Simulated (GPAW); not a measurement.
**The (001) face of hcp Y (6-atom slab): surface electronic structure**

Aim: the bands that angle-resolved photoemission would see on the (001) face of hcp Y (6-atom slab), and the vacuum level.

Calculated with GPAW 26.7.0; DFT, PBEsol, PAW datasets of GPAW, plane waves, scalar-relativistic.

Report form: the programs' logs are mostly left out.

### 1. The starting structure

The structure is hexagonal, space group P6_3/mmc (No. 194). Conventional cell: a = 3.647 Å, b = 3.647 Å, c = 5.731 Å, α = 90.00°, β = 90.00°, γ = 120.00°. Y has 12 Y at 3.56 to 3.65 Å nearest.

As a file:

```cif
data_structure
_symmetry_space_group_name_H-M 'P 1'
_symmetry_Int_Tables_number 1
_cell_length_a 3.6474
_cell_length_b 3.6474
_cell_length_c 5.7306
_cell_angle_alpha 90.000
_cell_angle_beta 90.000
_cell_angle_gamma 120.000
_cell_volume 66.02
loop_
_atom_site_label
_atom_site_type_symbol
_atom_site_fract_x
_atom_site_fract_y
_atom_site_fract_z
_atom_site_occupancy
Y1 Y 0.66667 0.33333 0.75000 1
Y2 Y 0.33333 0.66667 0.25000 1
```

### 2. The crystal that the slab is cut from

The crystal itself, as given and without relaxation, is the reference for what the surface changes.

run.py

```python
import json
import numpy as np
from ase import Atoms
from ase.parallel import paropen
from gpaw import GPAW, PW, FermiDirac, Mixer, MixerDif, setup_paths

setup_paths.insert(0, '.')
atoms = Atoms(['Y', 'Y'],
              cell=[[3.6474, 0.0, 0.0], [-1.8237, 3.158741, 0.0], [0.0, 0.0, 5.7306]],
              scaled_positions=[[0.666667, 0.333333, 0.75], [0.333333, 0.666667, 0.25]],
              pbc=(True, True, True))
params = dict(mode=PW(420),
              xc='PBEsol',
              kpts={'size': (6, 6, 4), 'gamma': True},
              occupations=FermiDirac(0.05),
              nbands=-4,
              maxiter=200,
              txt='gs.txt')
atoms.calc = calc = GPAW(**params)
atoms.get_potential_energy()
ef = calc.get_fermi_level()
nk, ns = len(calc.get_ibz_k_points()), calc.get_number_of_spins()
out = dict(free=atoms.get_potential_energy(force_consistent=True), ef=ef, nel=calc.get_number_of_electrons(), cell=atoms.cell[:], frac=atoms.get_scaled_positions(wrap=False),
           eig=[[calc.get_eigenvalues(k, s) for k in range(nk)] for s in range(ns)], forces=atoms.get_forces(apply_constraint=False))
with paropen('out.json', 'w') as f:
    json.dump(out, f, default=lambda a: a.tolist())
```

On the command line:

```console
gpaw-setup -f PBEsol Y > setup.log
OMP_NUM_THREADS=1 mpirun -n 4 gpaw python run.py > run.log
```

Elapsed: 7.6 s, on 4 MPI ranks of Intel Xeon Platinum 8488C (Sapphire Rapids), shared host.

This step gave:

```yaml
free_energy: -10.12 eV
fermi_energy: 6.315 eV
```

### 3. Relaxing the atoms

System of this step: Y. The cell holds 6 atoms: 6 Y. Its edges and angles: a = 3.647 Å, b = 3.647 Å, c = 30.326 Å, α = 90.0°, β = 90.0°, γ = 120.0°. It derives from Y. How the cell was made: stoichiometric; both faces alike. Regions: L1, 1 atom (1 Y); L2, 1 atom (1 Y); L3, 1 atom (1 Y); rest, 3 atoms (3 Y). Vacuum lies along c.

The cut or typed positions aren't at rest, and spectra shift with geometry, so the relaxation comes first. 2 atoms are held to stand for the bulk.

run.py

```python
import json
import numpy as np
from ase import Atoms
from ase.parallel import paropen
from gpaw import GPAW, PW, FermiDirac, Mixer, MixerDif, setup_paths
from ase.constraints import FixAtoms
from ase.optimize import BFGS

setup_paths.insert(0, '.')
atoms = Atoms(['Y', 'Y', 'Y', 'Y', 'Y', 'Y'],
              cell=[[3.6474, 0.0, 0.0], [-1.8237, 3.158741, 0.0], [0.0, 0.0, 30.3265]],
              scaled_positions=[[0.333333, 0.666667, 0.736204], [0.666667, 0.333333, 0.641723], [0.333333, 0.666667, 0.547241], [0.666667, 0.333333, 0.452759], [0.333333, 0.666667, 0.358277], [0.666667, 0.333333, 0.263796]],
              pbc=(True, True, True))
params = dict(mode=PW(420),
              xc='PBEsol',
              kpts={'size': (12, 12, 1), 'gamma': True},
              occupations=FermiDirac(0.05),
              nbands=-8,
              maxiter=200,
              txt='gs.txt',
              mixer=Mixer(0.05, 8, 80))
atoms.set_constraint(FixAtoms([2, 3]))
atoms.calc = calc = GPAW(**params)
opt = BFGS(atoms, trajectory='relax.traj', logfile='relax.log')
done = opt.run(fmax=0.03, steps=45)
atoms.get_potential_energy()
ef = calc.get_fermi_level()
nk, ns = len(calc.get_ibz_k_points()), calc.get_number_of_spins()
out = dict(free=atoms.get_potential_energy(force_consistent=True), ef=ef, nel=calc.get_number_of_electrons(), cell=atoms.cell[:], frac=atoms.get_scaled_positions(wrap=False),
           eig=[[calc.get_eigenvalues(k, s) for k in range(nk)] for s in range(ns)], forces=atoms.get_forces(apply_constraint=False), done=bool(done))
out['v'] = calc.get_electrostatic_potential().mean(axis=(0, 1))
with paropen('out.json', 'w') as f:
    json.dump(out, f, default=lambda a: a.tolist())
```

Run time: 19 min. Hardware: 4 MPI ranks.

The steps of the relaxation:

```
step  energy less that of the first step (eV)  largest force (eV/Å)
   1                                   0.0000                0.3172
   2                                  -0.0036                0.3034
   3                                  -0.0381                0.1198
   4                                  -0.0390                0.1392
   5                                  -0.0414                0.1711
   6                                  -0.0478                0.1995
   7                                  -0.0593                0.1894
   8                                  -0.0672                0.0870
   9                                  -0.0690                0.0292
```

The atoms that moved most (Å):

```csv
atom,dx,dy,dz,length
Y1,0.000,0.000,-0.257,0.257
Y6,0.000,0.000,0.257,0.257
Y2,0.000,0.000,-0.083,0.083
Y5,0.000,0.000,0.083,0.083
```

The relaxed structure:

```cif
data_structure
_symmetry_space_group_name_H-M 'P 1'
_symmetry_Int_Tables_number 1
_cell_length_a 3.6474
_cell_length_b 3.6474
_cell_length_c 30.3265
_cell_angle_alpha 90.000
_cell_angle_beta 90.000
_cell_angle_gamma 120.000
_cell_volume 349.40
loop_
_atom_site_label
_atom_site_type_symbol
_atom_site_fract_x
_atom_site_fract_y
_atom_site_fract_z
_atom_site_occupancy
Y1 Y 0.33333 0.66667 0.72771 1
Y2 Y 0.66667 0.33333 0.63898 1
Y3 Y 0.33333 0.66667 0.54724 1
Y4 Y 0.66667 0.33333 0.45276 1
Y5 Y 0.33333 0.66667 0.36102 1
Y6 Y 0.66667 0.33333 0.27229 1
```

This step gave:

```
free energy               : -28.78 eV
Fermi energy              : 2.215 eV
work function, upper face : 3.321 eV
work function, lower face : 3.321 eV
```

The relaxation ends 12 meV an atom lower, with a reported largest force of 0.029 eV/Å.

### 4. Bands by layer

This is the main run. States are solved along the surface zone's path and weighed by where they lie along the normal, since photoemission sees the top layers.

run.py

```python
import json
import numpy as np
from ase import Atoms
from ase.parallel import paropen
from gpaw import GPAW, PW, FermiDirac, Mixer, MixerDif, setup_paths

setup_paths.insert(0, '.')
atoms = Atoms(['Y', 'Y', 'Y', 'Y', 'Y', 'Y'],
              cell=[[3.6474, 0.0, 0.0], [-1.8237, 3.158741, 0.0], [0.0, 0.0, 30.3265]],
              scaled_positions=[[0.333334, 0.666666, 0.727715], [0.666666, 0.333334, 0.638976], [0.333333, 0.666667, 0.547241], [0.666667, 0.333333, 0.452759], [0.333334, 0.666666, 0.361024], [0.666666, 0.333334, 0.272285]],
              pbc=(True, True, True))
params = dict(mode=PW(420),
              xc='PBEsol',
              kpts={'size': (12, 12, 1), 'gamma': True},
              occupations=FermiDirac(0.05),
              nbands=-12,
              maxiter=200,
              txt='gs.txt',
              mixer=Mixer(0.05, 8, 80))
atoms.calc = calc = GPAW(**params)
atoms.get_potential_energy()
ef = calc.get_fermi_level()
nk, ns = len(calc.get_ibz_k_points()), calc.get_number_of_spins()
out = dict(free=atoms.get_potential_energy(force_consistent=True), ef=ef, nel=calc.get_number_of_electrons(), cell=atoms.cell[:], frac=atoms.get_scaled_positions(wrap=False),
           eig=[[calc.get_eigenvalues(k, s) for k in range(nk)] for s in range(ns)], forces=atoms.get_forces(apply_constraint=False))
out['v'] = calc.get_electrostatic_potential().mean(axis=(0, 1))
out['site_potential'] = calc.get_atomic_electrostatic_potentials()
dos = calc.dos(shift_fermi_level=False)
e = ef + np.arange(-30, 12, 0.05)
out['e'], out['dos'] = e - ef, dos.raw_dos(e, width=0.15)
kpts = [[0.333333, 0.333333, 0.0], [0.316667, 0.316667, 0.0], [0.3, 0.3, 0.0], [0.283333, 0.283333, 0.0], ..., [0.35, 0.3, 0.0]]  # list cut here
bands = calc.fixed_density(kpts=kpts, symmetry='off', txt='bands.txt', convergence={'bands': -3})
out['band_e'] = [[bands.get_eigenvalues(k, s) for k in range(len(kpts))] for s in range(ns)]
bands.write('bands.gpw', mode='all')
with paropen('out.json', 'w') as f:
    json.dump(out, f, default=lambda a: a.tolist())
```

Wall time 4.5 min (4 MPI ranks); 18 min of CPU time.

Numbers from this step:

```
Fermi energy              : 2.213 eV
work function, upper face : 3.326 eV
work function, lower face : 3.326 eV
DOS at the Fermi level    : 14.19 states/eV/cell
```

A(k,E), total over k along the path and E. Zero: Fermi level.

Values in eV⁻¹, 12 rows by 16 columns, each cell a mean:
```
6.7 5.3 3.4 2.9 4.9 4.5 3.1 3.6 5.2 4.0 2.5 2.7 2.8 4.1 6.5 6.8
6.1 7.2 7.4 7.1 4.5 2.6 2.5 2.5 3.4 5.5 6.1 4.7 4.3 4.5 5.3 5.9
9.3 6.3 4.2 2.6 0.7 0.3 0.2 0.2 0.4 1.3 3.0 3.4 2.9 3.5 6.4 9.4
0.7 2.9 2.6 1.8 2.1 1.2 0.5 0.8 1.8 2.1 2.4 4.1 6.1 5.9 3.2 0.7
0.2 0.3 2.2 2.0 1.5 1.7 2.2 1.9 1.6 1.7 2.5 2.5 1.2 0.6 0.2 0.2
0.1 0.1 0.3 2.0 1.8 1.5 1.4 1.4 1.6 2.1 1.4 0.2 0.1 0.1 0.1 0.1
0.0 0.1 0.1 0.4 1.9 1.9 1.6 1.8 2.1 1.2 0.1 0.1 0.1 0.1 0.1 0.0
0.0 0.0 0.0 0.1 0.3 1.5 2.1 1.8 0.8 0.1 0.1 0.0 0.0 0.0 0.0 0.0
0.0 0.0 0.0 0.0 0.1 0.1 0.2 0.1 0.1 0.0 0.0 0.0 0.0 0.0 0.0 0.0
0.0 0.0 0.0 0.0 0.0 0.0 0.1 0.0 0.0 0.0 0.0 0.0 0.0 0.0 0.0 0.0
0.0 0.0 0.0 0.0 0.0 0.0 0.0 0.0 0.0 0.0 0.0 0.0 0.0 0.0 0.0 0.0
0.0 0.0 0.0 0.0 0.0 0.0 0.0 0.0 0.0 0.0 0.0 0.0 0.0 0.0 0.0 0.0
```
Columns: k along the path (Å⁻¹) from 0 to 2.72; rows upwards: E (eV) from -7.7 to 1.08.

A(k,E), top over k along the path and E. Zero: Fermi level.

Ten even steps from '_' (0.00 eV⁻¹) to '@' (2.98 eV⁻¹), each cell a mean:
```
--====::::......----::......::----......____......::::--==--
@@##--......::==--::..........::--==----====++++++++**##%%@@
--==**++++++++++++==++++++++++==++++==----::........::------
::--==****++--....________________..::------::::::::::::::::
++==::::::::..________________________..............::--==++
__..::::........____________________......::....::--==--..__
______............______________....__....::======--..______
________........__..__________..__......::::......__________
__________........____......____..........__________________
____________............__......__......____________________
______________......____....__........______________________
________________..................__________________________
__________________..............____________________________
______________________......________________________________
____________________________________________________________
____________________________________________________________
____________________________________________________________
____________________________________________________________
____________________________________________________________
____________________________________________________________
____________________________________________________________
____________________________________________________________
```
Columns: k along the path (Å⁻¹) from 0 to 2.72; rows upwards: E (eV) from -7.7 to 1.08.

A(k,E), middle over k along the path and E. Zero: Fermi level.

Values in eV⁻¹, 12 rows by 16 columns, each cell a mean:
```
0.74 0.85 0.63 0.46 0.77 0.84 0.71 0.75 0.88 0.61 0.37 0.22 0.18 0.41 0.87 0.74
0.83 0.95 0.98 0.96 0.53 0.14 0.07 0.09 0.31 0.75 0.88 0.79 0.81 0.79 0.80 0.79
1.79 1.07 0.70 0.46 0.12 0.03 0.02 0.03 0.05 0.24 0.53 0.59 0.51 0.66 1.14 1.84
0.12 0.56 0.39 0.22 0.37 0.25 0.10 0.17 0.35 0.34 0.32 0.56 0.90 0.92 0.60 0.13
0.03 0.06 0.40 0.31 0.16 0.25 0.36 0.31 0.19 0.22 0.41 0.51 0.27 0.12 0.04 0.03
0.01 0.02 0.07 0.35 0.29 0.20 0.15 0.16 0.26 0.32 0.29 0.04 0.03 0.02 0.02 0.01
0.01 0.01 0.01 0.09 0.33 0.25 0.28 0.28 0.27 0.25 0.03 0.01 0.01 0.01 0.01 0.01
0.01 0.01 0.01 0.01 0.07 0.31 0.34 0.34 0.19 0.02 0.01 0.01 0.01 0.01 0.01 0.01
0.00 0.00 0.00 0.01 0.01 0.02 0.04 0.03 0.01 0.01 0.01 0.00 0.00 0.00 0.00 0.00
0.00 0.00 0.00 0.00 0.01 0.01 0.01 0.01 0.01 0.00 0.00 0.00 0.00 0.00 0.00 0.00
0.00 0.00 0.00 0.00 0.00 0.00 0.00 0.00 0.00 0.00 0.00 0.00 0.00 0.00 0.00 0.00
0.00 0.00 0.00 0.00 0.00 0.00 0.00 0.00 0.00 0.00 0.00 0.00 0.00 0.00 0.00 0.00
```
Columns: k along the path (Å⁻¹) from 0 to 2.72; rows upwards: E (eV) from -7.7 to 1.08.

Peaks of A(k,E) at the labelled points: for each region the eleven nearest the zero at most, each over 6 % of that point's highest, and the highest may be left out; weight and spread sum the levels within three half widths or 0.3 eV, so near peaks share levels. Peaks of the spectral function, the first 40 of 53 rows:

```csv
point,weight on,E (eV),A (1/eV),weight near the peak,rms spread of levels (eV)
K,total,-0.66,15.31,9,0.112
K,total,-0.5,16.88,9,0.112
K,total,-0.06,8.176,2,0
K,total,0.5,10.47,6,0.146
K,total,0.74,8.566,5,0.178
K,total,1,4.681,3,0.12
K,top,-0.68,2.338,1.011,0.092
K,top,-0.06,1.213,0.284,0
K,top,0.52,4.132,2.03,0.127
K,top,0.74,2.226,1.581,0.16
K,middle,-0.48,4.073,1.909,0.109
K,middle,-0.08,0.865,0.162,0
K,middle,0.4,0.612,0.136,0.024
K,middle,0.76,1.172,0.541,0.129
K,middle,1,0.886,0.537,0.126
Γ,total,-4.54,3.462,1,0
Γ,total,-4.16,3.541,1,0
Γ,total,-3.62,3.433,1,0
Γ,total,-2.94,3.407,1,0
Γ,total,-2.26,3.584,1,0
Γ,total,-1.94,3.534,1,0
Γ,total,0.14,6.522,2,0.011
Γ,total,0.98,5.57,2,0.064
Γ,top,-4.54,0.294,0.072,0
Γ,top,-4.16,0.749,0.218,0
Γ,top,-3.62,0.957,0.286,0
Γ,top,-2.94,0.791,0.235,0
Γ,top,-2.26,0.542,0.155,0
Γ,top,0.14,2.918,0.919,0.011
Γ,top,1.02,0.653,0.135,0.053
Γ,middle,-4.54,0.899,0.277,0
Γ,middle,-3.62,0.734,0.223,0
Γ,middle,-2.94,0.332,0.093,0
Γ,middle,-2.26,0.47,0.123,0
Γ,middle,-1.94,0.792,0.236,0
Γ,middle,0.88,1.572,0.577,0.059
M,total,-1.74,7.686,4,0.123
M,total,-1.5,7.139,6,0.201
M,total,-1.32,6.781,4,0.134
M,total,-0.62,4.316,2,0.124
```

The planar mean, electrostatic potential oscillates, so the rows of the table below give means over windows of 2.79 Å about each position, cut where the curve ends. Its maxima inside the range that stand out by 2 % of the span (Å: eV): 9.6: 0.390, 12.3: 0.565, 15.2: 0.903, 18.0: 0.565, 20.7: 0.390. Its minima: 8.2: -17.5, 11.0: -17.0, 13.7: -17.2, 16.6: -17.2, 19.4: -17.0, 22.1: -17.5.

From the Fermi level. The planar mean, electrostatic potential by z; means over each step:

```
z (Å)  planar mean, electrostatic potential (eV)
 1.40                                       3.33
 4.19                                       3.29
 6.98                                      -3.13
 9.77                                      -7.04
12.56                                      -6.54
15.35                                      -6.03
18.14                                      -6.50
20.93                                      -7.10
23.72                                     -0.531
26.51                                       3.31
29.30                                       3.33
```

The DOS has structure finer than the step of the table below, so its rows give means over 1 eV, whole bins alone (the curve runs from -24 to 0.7 eV). Peaks (eV: height): -22.3: 42.3, 0.1: 14.4.

Table of DOS by E, zero at the Fermi level; means over each step:

| E (eV) | DOS (states/eV/cell) |
| --- | --- |
| -23 | 21.1 |
| -22 | 14.9 |
| -21 | 0 |
| -20 | 0 |
| -19 | 0 |
| -18 | 0 |
| -17 | 0 |
| -16 | 0 |
| -15 | 0 |
| -14 | 0 |
| -13 | 0 |
| -12 | 0 |
| -11 | 0 |
| -10 | 0 |
| -9 | 0 |
| -8 | 0 |
| -7 | 0 |
| -6 | 0 |
| -5 | 0.0240 |
| -4 | 0.679 |
| -3 | 1.55 |
| -2 | 3.87 |
| -1 | 6.37 |
| 0 | 11.4 |

Electrostatic potential energy averaged over the atom's compensation charge by atom:

```
atom  electrostatic potential energy averaged over the atom's compensation charge (eV)
  Y1                                                                             -93.6
  Y2                                                                             -92.9
  Y3                                                                             -93.1
  Y4                                                                             -93.1
  Y5                                                                             -92.9
  Y6                                                                             -93.6
```

States with weight above 0.08 nearest the zero at K of the zone, within the window kept, -4.5 to 1.1 eV (levels that the program groups as degenerate share a row):

| E (eV) | weight, total | weight, top | weight, middle |
| --- | --- | --- | --- |
| -0.71 | 1.00 | 0.14 | 0.18 |
| -0.69 | 2.00 | 0.33 | 0.29 |
| -0.64 | 1.00 | 0.24 | 0.01 |
| -0.52 | 2.00 | 0.12 | 0.64 |
| -0.50 | 1.00 | 0.13 | 0.09 |
| -0.42 | 1.00 | 0.01 | 0.63 |
| -0.42 | 1.00 | 0.04 | 0.06 |
| -0.06 | 2.00 | 0.28 | 0.16 |
| 0.40 | 2.00 | 0.62 | 0.13 |
| 0.53 | 2.00 | 0.96 | 0.01 |

States with weight above 0.08 nearest the zero at Γ of the zone, within the window kept, -4.5 to 1.1 eV (levels that the program groups as degenerate share a row):

| E (eV) | weight, total | weight, top | weight, middle |
| --- | --- | --- | --- |
| -4.54 | 1.00 | 0.07 | 0.28 |
| -4.16 | 1.00 | 0.22 | 0.02 |
| -3.62 | 1.00 | 0.29 | 0.22 |
| -2.94 | 1.00 | 0.23 | 0.09 |
| -2.26 | 1.00 | 0.15 | 0.12 |
| -1.93 | 1.00 | 0.06 | 0.24 |
| 0.14 | 1.00 | 0.45 | 0.01 |
| 0.16 | 1.00 | 0.47 | 0.00 |
| 0.88 | 1.00 | 0.03 | 0.40 |
| 1.01 | 1.00 | 0.10 | 0.18 |

States with weight above 0.08 nearest the zero at M of the zone, within the window kept, -4.5 to 1.1 eV (levels that the program groups as degenerate share a row):

```csv
E (eV),"weight, total","weight, top","weight, middle"
-1.47,1.00,0.32,0.04
-1.32,1.00,0.25,0.07
-1.22,1.00,0.05,0.27
-0.63,1.00,0.20,0.26
-0.38,1.00,0.27,0.04
-0.17,1.00,0.06,0.13
-0.07,1.00,0.10,0.40
-0.03,1.00,0.04,0.12
0.61,1.00,0.43,0.02
0.61,1.00,0.43,0.02
```

The largest force component on a free atom is 0.021 eV/Å, so the atoms are at rest for these settings too.

### 5. Results

```yaml
work_function: 3.33 eV
states_held_at_the_top: 0.14 eV at Γ (45 % on each face); 0.16 eV at Γ (47 % on each face); 0.53 eV at K (48 % on each face); 0.61 eV at M (43 % on each face)
```

What this shows: The Fermi level of the (001) face of hcp Y (6-atom slab) lies 3.33 eV below the vacuum. 5 levels of weight over 0.3 between −3.0 and 1.1 eV at the labelled points keep to the outer layers (over 36 % in the top region, under 6 % in the middle), as surface states do (in so thin a slab a quantum-well level with a node in the middle can look the same); of these the nearest to the zero is at 0.14 eV (Γ), an empty state that only inverse or two-photon photoemission would see. Small or evenly spaced maxima in the DOS and spectra can be ripples of the k-mesh or the slab's few quantum-well levels. The slab's own atoms span 13.8 Å, so bulk bands appear as a few quantum-well levels, and states of the two faces can mix.

[Logs are printed without paths, hosts, clocks, repeated set-up lines and the standing remarks that a program may print on its own settings, such as how far it seeks lower states.]

[Hosts, paths, dates, database ids (printed as entryN), source tags and the programs' standing remarks are cut or masked in the printed files.]

[Maps of the electrostatic potential energy from the unnamed code leave out the sawtooth potential of an applied field or a dipole correction, so their vacuum need not be flat; work functions include it.]
